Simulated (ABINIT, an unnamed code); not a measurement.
# How the form of the self-energy moves the gap of GeS (Pnma), part 2 of 2

Wanted: the gap of GeS (Pnma) under several approximations, with cost.

ABINIT 10.8.3; PBE and many-body steps on it, plane waves. Known limits of the many-body steps: not at the basis limit; no spin-orbit coupling; coarse k mesh.

So far. Step 4 (G0W0, Godby-Needs plasmon pole): The gap on the mesh goes from 1.13 eV to 1.71 eV, a correction of +0.58 eV. Step 5 (G0W0, Engel-Farid plasmon pole): Against G0W0 in ABINIT (1×4×4 mesh, 111 bands, screening to 114.3 eV, Godby-Needs plasmon pole), the gap moves by +0.046 eV.

**6. G0W0, von der Linden-Horsch plasmon pole**

Level of this step: G0W0 on PBE, plane waves, norm-conserving pseudopotentials (ABINIT).

run.abi

```
acell 3*1.0 Angstrom
rprim 
  10.481000000000 0.000000000000 0.000000000000
  0.000000000000 3.646000000000 0.000000000000
  0.000000000000 0.000000000000 4.299000000000
ntypat 2
znucl 32 16
natom 8
typat 1 1 1 1 2 2 2 2
xred 
  0.122100000000 0.250000000000 0.127700000000
  0.377900000000 0.750000000000 0.627700000000
  0.622100000000 0.250000000000 0.372300000000
  0.877900000000 0.750000000000 0.872300000000
  0.849500000000 0.250000000000 0.502300000000
  0.650500000000 0.750000000000 0.002300000000
  0.349500000000 0.250000000000 0.997700000000
  0.150500000000 0.750000000000 0.497700000000
pp_dirpath "pseudos"
pseudos "Ge.upf, S.upf"
ecut 56
ngkpt 1 4 4
nshiftk 1
shiftk 0 0 0
kptopt 1
chksymbreak 0
istwfk *1
occopt 1
irdwfk 1
optdriver 4
nband 111
gwcalctyp 0
ecutsigx 56
symsigma 1
nkptgw 1
kptgw 
  0.0000000000 0.0000000000 0.0000000000
bdgw 
  55 58
ecuteps 4.2
irdscr 1
ppmodel 3
indata_prefix "in"
outdata_prefix "out"
tmpdata_prefix "tmp"
```

Started as:

```console
OMP_NUM_THREADS=1 mpirun -n 8 abinit run.abi > log
```

Numbers of over 12 decimals in the logs are rounded to 6 here.

The log of the run:

```text
.Version 10.8.3 of ABINIT. v10.8.2 released Aug 2026.

 Symmetries : space group Pn m a (# 62); Bravais oP (primitive ortho.)
[... echo of the input left out ...]
== DATASET  1 ==================================================================
-   mpi_nproc: 8, omp_nthreads: 1 (-1 if OMP is not activated)

--- !DatasetInfo
iteration_state: {dtset: 1, }
dimensions: {natom: 8, nkpt: 9, mband: 111, nsppol: 1, nspinor: 1, nspden: 1, mpw: 22228, }
cutoff_energies: {ecut:  56.0, pawecutdg:  -1.0, }
[...]
56   5.425 -13.493 -15.301   2.060   0.863  -0.159 -13.276   0.218   5.643
       57   6.555 -11.378  -7.293  -3.139   0.878  -0.139 -10.547   0.831   7.386
       58   8.006 -11.106  -6.967  -3.159   0.879  -0.138 -10.245   0.861   8.868

== END DATASET(S) ==============================================================
================================================================================

 -outvars: echo values of variables after computation  --------
           etotal      0.0000000000E+00
            nband         111
             nkpt           9
          spgroup          62
 [... the other variables as echoed above ...]

 Calculation completed.
```

This step gave:

* G0W0 gap on the points computed: 1.743 eV
* starting gap on the mesh: 1.130 eV
* k of the valence top: 0, 0, 0
* k of the conduction bottom: 0, 0, 0
* least direct G0W0 gap on the computed points: 1.743 eV

Against G0W0 in ABINIT (1×4×4 mesh, 111 bands, screening to 114.3 eV, Godby-Needs plasmon pole), the gap moves by +0.035 eV.

**7. One-shot Hartree-Fock**

This step: one-shot Hartree-Fock on PBE, plane waves, norm-conserving pseudopotentials.

run.abi: that of step 6 with these lines changed.

```diff
@@ -30,4 +30,4 @@
 optdriver 4
-nband 111
-gwcalctyp 0
+nband 60
+gwcalctyp 5
 ecutsigx 56
@@ -39,5 +39,4 @@
   55 58
-ecuteps 4.2
-irdscr 1
-ppmodel 3
+ixc_sigma 40
+fftgw 31
 indata_prefix "in"
```

The log of the run:

```text
.Version 10.8.3 of ABINIT. v10.8.2 released Aug 2026.

 Symmetries : space group Pn m a (# 62); Bravais oP (primitive ortho.)
[... echo of the input left out ...]
== DATASET  1 ==================================================================
-   mpi_nproc: 8, omp_nthreads: 1 (-1 if OMP is not activated)

--- !DatasetInfo
iteration_state: {dtset: 1, }
dimensions: {natom: 8, nkpt: 9, mband: 60, nsppol: 1, nspinor: 1, nspden: 1, mpw: 22228, }
cutoff_energies: {ecut:  56.0, pawecutdg:  -1.0, }
[...]
56   5.425 -13.493 -15.301   0.000   1.000   0.000 -15.301  -1.807   3.618
       57   6.555 -11.378  -7.293   0.000   1.000   0.000  -7.293   4.085  10.640
       58   8.006 -11.106  -6.967   0.000   1.000   0.000  -6.967   4.139  12.145

== END DATASET(S) ==============================================================
================================================================================

 -outvars: echo values of variables after computation  --------
           etotal      0.0000000000E+00
            nband          60
             nkpt           9
          spgroup          62
 [... the other variables as echoed above ...]

 Calculation completed.
```

Numbers from this step:

```yaml
quasiparticle_gap_on_the_points_computed: 7.022 eV
starting_gap_on_the_mesh: 1.130 eV
k_of_the_valence_top: 0, 0, 0
k_of_the_conduction_bottom: 0, 0, 0
least_direct_quasiparticle_gap_on_the_computed_points: 7.022 eV
```

Against G0W0 in ABINIT (1×4×4 mesh, 111 bands, screening to 114.3 eV, Godby-Needs plasmon pole), the gap moves by +5.314 eV.

**8. Side by side**

```
                                     run   mesh  bands  screening cutoff (eV)  DFT gap (eV)  gap on the mesh (eV)  direct (eV)  ε∞ used
          G0W0, Godby-Needs plasmon pole  1×4×4    111                  114.3         1.130                 1.708        1.708    11.76
          G0W0, Engel-Farid plasmon pole  1×4×4    111                  114.3         1.130                 1.754        1.754    11.76
G0W0, von der Linden-Horsch plasmon pole  1×4×4    111                  114.3         1.130                 1.743        1.743    11.76
                   one-shot Hartree-Fock  1×4×4      -                      -         1.130                 7.022        7.022        -
```

**9. Summary of results**

```json
{
  "G0W0, Godby-Needs plasmon pole": "1.708 eV",
  "G0W0, Engel-Farid plasmon pole": "1.754 eV",
  "G0W0, von der Linden-Horsch plasmon pole": "1.743 eV",
  "one-shot Hartree-Fock": "7.022 eV",
  "known limits": "not at the basis limit; no spin-orbit coupling; coarse k mesh"
}
```

**Reading.** G0W0, Engel-Farid plasmon pole: +0.046 eV against G0W0, Godby-Needs plasmon pole. G0W0, von der Linden-Horsch plasmon pole: +0.035 eV against G0W0, Godby-Needs plasmon pole. One-shot Hartree-Fock: +5.314 eV against G0W0, Godby-Needs plasmon pole. Bare exchange alone opens the gap to 7.02 eV; against G0W0, correlation takes back 5.31 eV. Against experiment, by G0W0, Godby-Needs plasmon pole: the direct gap of 1.71 eV lies −0.07 eV from the measured 1.78 eV (exciton, 5 K, 2021); the direct gap of 1.71 eV lies −0.07 eV from the measured 1.778 eV (exciton, 0 K, encapsulated, 2023). An exciton line or allowed optical edge lies below the quasiparticle gap by the binding energy; a forbidden edge can push the onset above it. These are gaps on the mesh, at modest bands and cutoff. The calculation has static nuclei and no excitons; a measured gap holds zero-point and thermal motion, which mostly lowers it. Bands and cutoff are finite, so the gap is not at the basis limit. The miss can reach some tenths of an eV and take either sign; the mesh is an error of its own. In the G0W0 runs levels were corrected at 1 k point alone, so a gap called «on the mesh» is the least over those, and an edge elsewhere would be missed. The 1×4×4 mesh is coarse for this cell, which bears on the long-range parts of exchange and screening. The many-body steps are scalar-relativistic: spin-orbit coupling is not in them.

[Paths, hosts, dates, memory and timing lines, banners, echoed tables and standing remarks are left out of the program output.]

[Logs are printed without paths, hosts, clocks, repeated set-up lines and the standing remarks that a program may print on its own settings, such as how far it seeks lower states.]

[Runs of the session that timed out or met a known fault of the program may be left out.]

[Hosts, paths, dates, database ids (printed as entryN), source tags and the programs' standing remarks are cut or masked in the printed files.]

[G0W0 gaps are taken among the corrected bands and points alone; a level outside them can change the order at an edge.]

[Where the unnamed code stands beside ABINIT at settings called matched, ABINIT's density can come from a denser mesh and the files from another edition; pairs whose starting gaps differed by over 0.03 eV were left out, so agreement reads better than it is.]
